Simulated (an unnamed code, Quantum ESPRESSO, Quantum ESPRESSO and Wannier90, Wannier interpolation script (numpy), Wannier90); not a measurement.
# Berry curvature and Hall response of VRu

Aim: the intrinsic anomalous Hall and Nernst conductivities of VRu, and how far they are converged.

Main program and level: Quantum ESPRESSO and Wannier90; PBE, plane waves, spinors with spin–orbit coupling; Wannier interpolation.

## Step 1: The structure

Symmetry: Pm-3m, No. 221, cubic system. The conventional cell has a = 2.990 Å, b = 2.990 Å, c = 2.990 Å, α = 90.00°, β = 90.00°, γ = 90.00°. Nearest to V lie 8 Ru at 2.59 Å. Ru has 8 V at 2.59 Å nearest. Farther neighbours are not listed.

The cell is taken from the Crystallography Open Database. 

## Step 2: SCF on spinors

Without spin–orbit coupling the anomalous Hall conductivity of a collinear magnet vanishes, so the run uses two-component states. It also sets the energy scale for the windows of the Wannier step. With the coupling on, the direction of the moments lowers the symmetry and decides which components may be finite.

Starting order: parallel moments, majority spin along (0.00, 0.00, 1.00).

scf.in reads:

```
&control
  calculation = 'scf', prefix = 'w', outdir = './tmp', pseudo_dir = './pseudo'
/
&system
  ibrav = 0, nat = 2, ntyp = 2
  ecutwfc = 57
  occupations = 'smearing', smearing = 'fd', degauss = 0.003675
  nbnd = 55
  noncolin = .true., lspinorb = .true.
  starting_magnetization(1) = 0.173, angle1(1) = 0.0000, angle2(1) = 0.0000
  starting_magnetization(2) = 0.141, angle1(2) = 0.0000, angle2(2) = 0.0000
/
&electrons
  conv_thr = 1e-09, mixing_beta = 0.4, mixing_mode = 'plain', electron_maxstep = 100
/
CELL_PARAMETERS angstrom
 2.99000000 0.00000000 0.00000000
 0.00000000 2.99000000 0.00000000
 0.00000000 0.00000000 2.99000000
ATOMIC_SPECIES
 V 1.0 V.upf
 Ru 1.0 Ru.upf
ATOMIC_POSITIONS crystal
 V 0.50000000 0.50000000 0.50000000
 Ru 0.00000000 0.00000000 0.00000000
K_POINTS automatic
 5 5 5 0 0 0
```

Command:

```console
$ OMP_NUM_THREADS=1 mpirun -n 2 pw.x -nk 2 -in scf.in > scf.out
```

The program printed:

```text
[excerpt: banner, timings and solver notes left out]
Program PWSCF v.7.5 starts
     bravais-lattice index     =            0
     lattice parameter (alat)  =       5.6503  a.u.
     unit-cell volume          =     180.3890 (a.u.)^3
     number of atoms/cell      =            2
     number of atomic types    =            2
     number of electrons       =        29.00
     number of Kohn-Sham states=           55
     kinetic-energy cutoff     =      57.0000  Ry
     charge density cutoff     =     228.0000  Ry
     scf convergence threshold =      1.0E-09
     mixing beta               =       0.4000
     number of iterations used =            8  plain     mixing
     Exchange-correlation= PBE
                           (   1   4   3   4   0   0   0)
     Noncollinear calculation with spin-orbit
     celldm(1)=   5.650281  celldm(2)=   0.000000  celldm(3)=   0.000000
     celldm(4)=   0.000000  celldm(5)=   0.000000  celldm(6)=   0.000000
     crystal axes: (cart. coord. in units of alat)
               a(1) = (   1.000000   0.000000   0.000000 )
               a(2) = (   0.000000   1.000000   0.000000 )
               a(3) = (   0.000000   0.000000   1.000000 )
     reciprocal axes: (cart. coord. in units 2 pi/alat)
               b(1) = (  1.000000  0.000000  0.000000 )
               b(2) = (  0.000000  1.000000  0.000000 )
               b(3) = (  0.000000  0.000000  1.000000 )
     PseudoPot. # 1 for V  read from file:
     ./pseudo/V.upf
     Pseudo is Norm-conserving + core correction, Zval = 13.0
     Generated using ONCVPSP code by D. R. Hamann
     PseudoPot. # 2 for Ru read from file:
     ./pseudo/Ru.upf
     Pseudo is Norm-conserving + core correction, Zval = 16.0
     Generated using ONCVPSP code by D. R. Hamann
     atomic species   valence    mass     pseudopotential
     V                13.00     1.00000     V ( 1.00)
     Ru               16.00     1.00000     Ru( 1.00)
     16 Sym. Ops., with inversion, found
   Cartesian axes
     site n.     atom                  positions (alat units)
         1        V      tau(   1) = (   0.5000000   0.5000000   0.5000000  )
         2        Ru     tau(   2) = (   0.0000000   0.0000000   0.0000000  )
     number of k points=    18  Fermi-Dirac smearing, width (Ry)=  0.0037
                       cart. coord. in units 2pi/alat
        k(    1) = (   0.0000000   0.0000000   0.0000000), wk =   0.0080000
        k(    2) = (   0.0000000   0.0000000   0.2000000), wk =   0.0160000
[... cut ...]
    19.7219  19.7674  20.5958  20.6557  21.3214  21.6823  21.7315  22.0288
    22.0565  22.3049  23.1776  23.6112  23.6989  24.1226  24.2707  24.4619
    30.7454  30.9690  32.6007  32.7834  35.9724  36.0284  36.1211  36.1803
    38.5337  38.7432  40.9886  41.1372  44.9398  45.0836  45.7606
          k = 0.2000 0.4000 0.2000 (  1304 PWs)   bands (ev):
   -52.0323 -51.9555 -44.0853 -43.4949 -24.3838 -24.3565 -21.0727 -21.0268
   -20.9482 -20.9365 -18.3831 -18.2002 -17.6960 -17.3851 -17.1941 -17.1035
    16.2875  16.3735  17.0211  17.1255  17.2810  17.3323  17.6893  17.7488
    18.0933  18.1673  18.8801  19.1081  21.1874  21.3169  21.5394  21.7051
    22.0058  22.2020  22.5700  22.9968  23.3483  23.7029  26.2259  26.4546
    32.8565  33.0060  33.2116  33.3716  35.6336  35.7169  35.8361  35.9219
    40.1232  40.3132  41.6470  41.7123  41.9609  42.0623  42.8145
          k = 0.4000 0.4000 0.2000 (  1304 PWs)   bands (ev):
   -52.0229 -51.9461 -44.0756 -43.4851 -24.4113 -24.3832 -21.1294 -21.0587
   -20.9926 -20.9604 -18.3931 -18.2104 -17.7273 -17.3936 -17.1988 -17.1415
    16.0061  16.0521  16.6594  16.8293  17.2674  17.3471  17.3964  17.4632
    19.3071  19.4587  19.5064  19.7338  21.4102  21.7150  21.8179  21.9771
    22.0009  22.3105  22.6003  23.0130  25.0590  25.3799  26.7617  26.9944
    30.6282  30.8321  32.5446  32.7217  33.9397  34.0775  35.5425  35.6322
    37.2650  37.4712  38.9659  39.0266  44.8927  44.9265  45.0066
     the Fermi energy is    21.1651 ev
!    total energy              =    -349.73267208 Ry
     estimated scf accuracy    <          3.6E-10 Ry
     smearing contrib. (-TS)   =      -0.00140332 Ry
     internal energy E=F+TS    =    -349.73126876 Ry
     The total energy is F=E-TS. E is the sum of the following terms:
     one-electron contribution =     -77.06350094 Ry
     hartree contribution      =      56.83745146 Ry
     xc contribution           =     -57.04854646 Ry
     ewald contribution        =    -272.45667282 Ry
     total magnetization       =     0.00    -0.00     0.50 Bohr mag/cell
     absolute magnetization    =     0.70 Bohr mag/cell
     convergence has been achieved in  15 iterations
     XML data file, charge density, pseudopotentials, collected wavefunctions
     Called by init_run:
     Called by electrons:
     Called by c_bands:
     Called by *egterg:
     Called by h_psi:
                                        0.00s GPU  (     516 calls)
     General routines
     Parallel routines
=------------------------------------------------------------------------------=
   JOB DONE.
=------------------------------------------------------------------------------=
=------------------------------------------------------------------------------=
   JOB DONE.
=------------------------------------------------------------------------------=
```

Elapsed: 26 s, on 2 MPI ranks of Arm Neoverse V2, shared host.

This step gave:

| Property | Result |
| --- | --- |
| Fermi energy | 21.17 eV |
| magnetization | 0, 0, 0.5 μB |
| absolute magnetization | 0.7 μB |

Spin moment in the sphere by atom:

```csv
atom,x (μB),y (μB),z (μB),size
V1,0.000,0.000,0.538,0.538
Ru2,0.000,0.000,-0.097,0.097
```

The largest moment ends at 0.54 μB, far under the largest typed one.

## Step 3: Reference path

A path that lies mostly off the mesh serves as the test of the interpolation.

bands.in reads:

```
&control
  calculation = 'bands', prefix = 'w', outdir = './tmp', pseudo_dir = './pseudo', verbosity = 'low'
/
&system
  ibrav = 0, nat = 2, ntyp = 2
  ecutwfc = 57
  occupations = 'smearing', smearing = 'fd', degauss = 0.003675
  nbnd = 55
  noncolin = .true., lspinorb = .true.
  starting_magnetization(1) = 0.173, angle1(1) = 0.0000, angle2(1) = 0.0000
  starting_magnetization(2) = 0.141, angle1(2) = 0.0000, angle2(2) = 0.0000
/
&electrons
  conv_thr = 1e-09, mixing_beta = 0.4, mixing_mode = 'plain', electron_maxstep = 100, diago_full_acc = .true.
/
CELL_PARAMETERS angstrom
 2.99000000 0.00000000 0.00000000
 0.00000000 2.99000000 0.00000000
 0.00000000 0.00000000 2.99000000
ATOMIC_SPECIES
 V 1.0 V.upf
 Ru 1.0 Ru.upf
ATOMIC_POSITIONS crystal
 V 0.50000000 0.50000000 0.50000000
 Ru 0.00000000 0.00000000 0.00000000
K_POINTS crystal_b
6
 0.00000000 0.00000000 0.00000000 10
 0.00000000 0.50000000 0.00000000 10
 0.50000000 0.50000000 0.00000000 10
 0.00000000 0.00000000 0.00000000 10
 0.50000000 0.50000000 0.50000000 10
 0.00000000 0.50000000 0.00000000 10
```

Command:

```console
$ OMP_NUM_THREADS=1 mpirun -n 2 pw.x -nk 2 -in bands.in > bands.out
```

The program printed:

```text
[excerpt: banner, timings and solver notes left out]
[banner, memory and clock lines left out]
     bravais-lattice index     =            0
     lattice parameter (alat)  =       5.6503  a.u.
     unit-cell volume          =     180.3890 (a.u.)^3
     number of atoms/cell      =            2
     number of atomic types    =            2
     number of electrons       =        29.00
     number of Kohn-Sham states=           55
     kinetic-energy cutoff     =      57.0000  Ry
     charge density cutoff     =     228.0000  Ry
     Exchange-correlation= PBE
[...]
Error in routine cdiaghg (220):
     S matrix not positive definite
 %%%%%%%%%%%%%%%%%%%%%%%%%%%%%%%%%%%%%%%%%%%%%%%%%%%%%%%%%%%%%%%%%%%%%%%%%%%%%%
     stopping ...
MPI_ABORT was invoked on rank 0 in communicator MPI_COMM_WORLD
  Errorcode: 220
NOTE: invoking MPI_ABORT causes Open MPI to kill all MPI processes.
You may or may not see output from other processes, depending on
exactly when Open MPI kills them.
"abort". This may have caused other processes in the application to be
terminated by signals sent by prterun (as reported here).
"abort". This may have caused other processes in the application to be
terminated by signals sent by prterun (as reported here).
```

The job ended after 15 s (2 MPI ranks).

The run ended with an error.

## Step 4: Non-self-consistent run

This interface needs every point of a uniform mesh, without symmetry, and many empty states for the outer window.

nscf.in reads:

```
&control
  calculation = 'nscf', prefix = 'w', outdir = './tmp', pseudo_dir = './pseudo', verbosity = 'low'
/
&system
  ibrav = 0, nat = 2, ntyp = 2
  ecutwfc = 57
  occupations = 'smearing', smearing = 'fd', degauss = 0.003675
  nbnd = 90
  noncolin = .true., lspinorb = .true.
  starting_magnetization(1) = 0.173, angle1(1) = 0.0000, angle2(1) = 0.0000
  starting_magnetization(2) = 0.141, angle1(2) = 0.0000, angle2(2) = 0.0000
  nosym = .true., noinv = .true.
/
&electrons
  conv_thr = 1e-09, mixing_beta = 0.4, mixing_mode = 'plain', electron_maxstep = 100, diago_full_acc = .true.
/
CELL_PARAMETERS angstrom
 2.99000000 0.00000000 0.00000000
 0.00000000 2.99000000 0.00000000
 0.00000000 0.00000000 2.99000000
ATOMIC_SPECIES
 V 1.0 V.upf
 Ru 1.0 Ru.upf
ATOMIC_POSITIONS crystal
 V 0.50000000 0.50000000 0.50000000
 Ru 0.00000000 0.00000000 0.00000000
K_POINTS crystal
125
 0.0000000000 0.0000000000 0.0000000000 0.00800000
 0.0000000000 0.0000000000 0.2000000000 0.00800000
 0.0000000000 0.0000000000 0.4000000000 0.00800000
 ... (the rest of the uniform mesh)
```

Command:

```console
$ OMP_NUM_THREADS=1 mpirun -n 2 pw.x -nk 2 -in nscf.in > nscf.out
```

The program printed:

```text
[excerpt: banner, timings and solver notes left out]
[banner, memory and clock lines left out]
     bravais-lattice index     =            0
     lattice parameter (alat)  =       5.6503  a.u.
     unit-cell volume          =     180.3890 (a.u.)^3
     number of atoms/cell      =            2
     number of atomic types    =            2
     number of electrons       =        29.00
     number of Kohn-Sham states=           90
     kinetic-energy cutoff     =      57.0000  Ry
     charge density cutoff     =     228.0000  Ry
[...]
new r_m :   0.3572 (alat units)  2.0185 (a.u.) for type    2
     The potential is recalculated from file :
     ./tmp/w.save/charge-density
     Starting wfcs are   40 randomized atomic wfcs +   50 random wfcs
     Band Structure Calculation
     End of band structure calculation
     Number of k-points >= 100: set verbosity='high' to print the bands.
     the Fermi energy is    21.1651 ev
     (compare with:    21.1651 eV, computed in scf)
     XML data file, pseudopotentials, collected wavefunctions
                                        0.00s GPU  (    2254 calls)
                                        0.00s GPU  (    2254 calls)
```

Run time: 3.1 min. Hardware: 2 MPI ranks.

## Step 5: The interface to Wannier90

Overlaps between neighbouring points give spreads and the position operator; the spin matrices serve the spin current.

pw2wan.in reads:

```
&inputpp
  outdir = './tmp', prefix = 'w', seedname = 'w'
  write_mmn = .true., write_amn = .true., write_spn = .true., spn_formatted = .true.
/
```

Command:

```console
$ OMP_NUM_THREADS=1 mpirun -n 2 pw2wannier90.x -in pw2wan.in > pw2wannier90.out
```

The program printed:

```text
[excerpt: banner, timings and solver notes left out]
[banner, memory and clock lines left out]
     Reading nscf_save data
     ./tmp/w.save/
     IMPORTANT: XC functional enforced from input :
     Exchange-correlation= PBE
                           (   1   4   3   4   0   0   0)
     Any further DFT definition will be discarded
     Please, verify this is what you really want
     Check: negative core charge=   -0.000010
     Reading collected, re-writing distributed wavefunctions
      Spin CASE ( non-collinear )
  Wannier mode is: standalone
  -----------------
[...]
0.500000    0.500000    0.500000  0  1  1    1.000000
[... cut ...]
  *** Compute  A projections
  Number of local k points =      125
  AMN calculated
  ---------------
  *** Compute  M
  ---------------
  Number of local k points =      125
  MMN calculated
  ------------------
  *** Compute  Spin
  ------------------
  Number of local k points =      125
  SPIN calculated
  *** Orbital terms are not computed
  *** SHC terms are not computed
  ----------------
  *** Write bands
  ----------------
  *** Plot info is not printed
  *** Parity info is not printed
  ------------
  *** Stop pp
  ------------
     Internal routines:
     Internal routines:
```

The job ended after 38 s (2 MPI ranks).

## Step 6: Wannier90

The subspace is chosen for smoothness across the zone with the frozen states kept; with no localisation steps the functions are the projections of the trial orbitals on that subspace.

w.win reads:

```
num_wann = 36
num_bands = 74
exclude_bands = 1-16
dis_win_max = 68.02
dis_froz_max = 24.17
dis_num_iter = 100
dis_conv_tol = 1e-7
dis_mix_ratio = 0.8
num_iter = 0
conv_tol = 1e-6
conv_window = 4
num_print_cycles = 50
guiding_centres = true
spinors = true
spn_formatted = true
write_u_matrices = true
begin projections
f=0.500000,0.500000,0.500000:s;p;d
f=0.000000,0.000000,0.000000:s;p;d
end projections
begin unit_cell_cart
ang
 2.99000000 0.00000000 0.00000000
 0.00000000 2.99000000 0.00000000
 0.00000000 0.00000000 2.99000000
end unit_cell_cart
begin atoms_frac
V 0.50000000 0.50000000 0.50000000
Ru 0.00000000 0.00000000 0.00000000
end atoms_frac
mp_grid = 5 5 5
begin kpoints
 0.0000000000 0.0000000000 0.0000000000
 0.0000000000 0.0000000000 0.2000000000
 0.0000000000 0.0000000000 0.4000000000
 ... (the rest of the uniform mesh)
end kpoints
```

Command:

```console
$ OMP_NUM_THREADS=1 mpirun -n 2 wannier90.x w > wannier90.out
```

The program printed:

```text
[excerpt: banners, tables of k-points and intermediate centres left out]
                                    SYSTEM
                                    ------
                              Lattice Vectors (Ang)
                    a_1     2.990000   0.000000   0.000000
                    a_2     0.000000   2.990000   0.000000
                    a_3     0.000000   0.000000   2.990000
                   Unit Cell Volume:      26.73090  (Ang^3)
                        Reciprocal-Space Vectors (Ang^-1)
                    b_1     2.101400   0.000000   0.000000
                    b_2     0.000000   2.101400   0.000000
                    b_3     0.000000   0.000000   2.101400
 *----------------------------------------------------------------------------*
 |   Site       Fractional Coordinate          Cartesian Coordinate (Ang)     |
 +----------------------------------------------------------------------------+
 | v    1   0.50000   0.50000   0.50000   |    1.49500   1.49500   1.49500    |
 | ru   1   0.00000   0.00000   0.00000   |    0.00000   0.00000   0.00000    |
 *----------------------------------------------------------------------------*
                                ------------
                                K-POINT GRID
                                ------------
             Grid size =  5 x  5 x  5      Total points =  125
 *---------------------------------- MAIN ------------------------------------*
 |  Number of Wannier Functions               :                36             |
 |  Number of Objective Wannier Functions     :                36             |
 |  Number of input Bloch states              :                74             |
[... cut ...]
  WF centre and spread    4  (  1.495000,  1.495000,  1.495000 )     1.83277167
  WF centre and spread    5  (  1.495000,  1.495000,  1.495000 )     1.80472045
  WF centre and spread    6  (  1.495000,  1.495000,  1.495000 )     1.83298350
  WF centre and spread    7  (  1.495000,  1.495000,  1.495000 )     1.80472045
  WF centre and spread    8  (  1.495000,  1.495000,  1.495000 )     1.83298351
  WF centre and spread    9  (  1.495000,  1.495000,  1.495000 )     0.71449992
  WF centre and spread   10  (  1.495000,  1.495000,  1.495000 )     0.72445770
  WF centre and spread   11  (  1.495000,  1.495000,  1.495000 )     0.65857217
  WF centre and spread   12  (  1.495000,  1.495000,  1.495000 )     0.66718295
  WF centre and spread   13  (  1.495000,  1.495000,  1.495000 )     0.65857217
  WF centre and spread   14  (  1.495000,  1.495000,  1.495000 )     0.66718295
  WF centre and spread   15  (  1.495000,  1.495000,  1.495000 )     0.71445313
  WF centre and spread   16  (  1.495000,  1.495000,  1.495000 )     0.72446325
  WF centre and spread   17  (  1.495000,  1.495000,  1.495000 )     0.65857398
  WF centre and spread   18  (  1.495000,  1.495000,  1.495000 )     0.66718663
  WF centre and spread   19  (  0.000000, -0.000000, -0.000000 )     1.96873542
  WF centre and spread   20  ( -0.000000,  0.000000, -0.000000 )     1.98593775
  WF centre and spread   21  (  0.000000,  0.000000,  0.000000 )     1.95522796
  WF centre and spread   22  ( -0.000000,  0.000000,  0.000000 )     1.96115896
  WF centre and spread   23  ( -0.000000, -0.000000, -0.000000 )     1.95517514
  WF centre and spread   24  ( -0.000000,  0.000000, -0.000000 )     1.96174537
  WF centre and spread   25  (  0.000000,  0.000000,  0.000000 )     1.95517514
  WF centre and spread   26  (  0.000000, -0.000000, -0.000000 )     1.96174537
  WF centre and spread   27  (  0.000000,  0.000000, -0.000000 )     0.83751492
  WF centre and spread   28  ( -0.000000,  0.000000, -0.000000 )     0.83419183
  WF centre and spread   29  (  0.000000,  0.000000, -0.000000 )     0.78954698
  WF centre and spread   30  ( -0.000000, -0.000000,  0.000000 )     0.78506763
  WF centre and spread   31  (  0.000000,  0.000000,  0.000000 )     0.78954698
  WF centre and spread   32  ( -0.000000,  0.000000,  0.000000 )     0.78506763
  WF centre and spread   33  (  0.000000, -0.000000, -0.000000 )     0.83748986
  WF centre and spread   34  (  0.000000,  0.000000,  0.000000 )     0.83417732
  WF centre and spread   35  ( -0.000000,  0.000000, -0.000000 )     0.78956711
  WF centre and spread   36  (  0.000000, -0.000000,  0.000000 )     0.78504799
  Sum of centres and spreads ( 26.910000, 26.910000, 26.910000 )    45.33471631
         Spreads (Ang^2)       Omega I      =    26.138542449
        ================       Omega D      =     0.000070651
                               Omega OD     =    19.196103215
    Final Spread (Ang^2)       Omega Total  =    45.334716315
 Writing checkpoint file w.chk... done
 *---------------------------------------------------------------------------*
 |                               PLOTTING                                    |
 *---------------------------------------------------------------------------*
 *===========================================================================*
 *===========================================================================*
 All done: wannier90 exiting
```

Numbers from this step:

```
gauge-invariant spread : 26.14 Å²
diagonal spread        : 7.07e-5 Å²
off-diagonal spread    : 19.20 Å²
total spread           : 45.33 Å²
```

[end of part 1 of 2]

[Logs and program files are shortened in this print: banners, set-up blocks, solver, clock and traceback lines can be left out without a mark of their own.]

[Logs are printed without paths, hosts, clocks, repeated set-up lines and the standing remarks that a program may print on its own settings, such as how far it seeks lower states.]

[Hosts, paths, dates, database ids (printed as entryN), source tags and the programs' standing remarks are cut or masked in the printed files.]

[Where a cell is said to come from a database of computed structures, the database is the Materials Project.]

[Lattice constants of own cells that a recipe calls measured were typed without a cited source.]
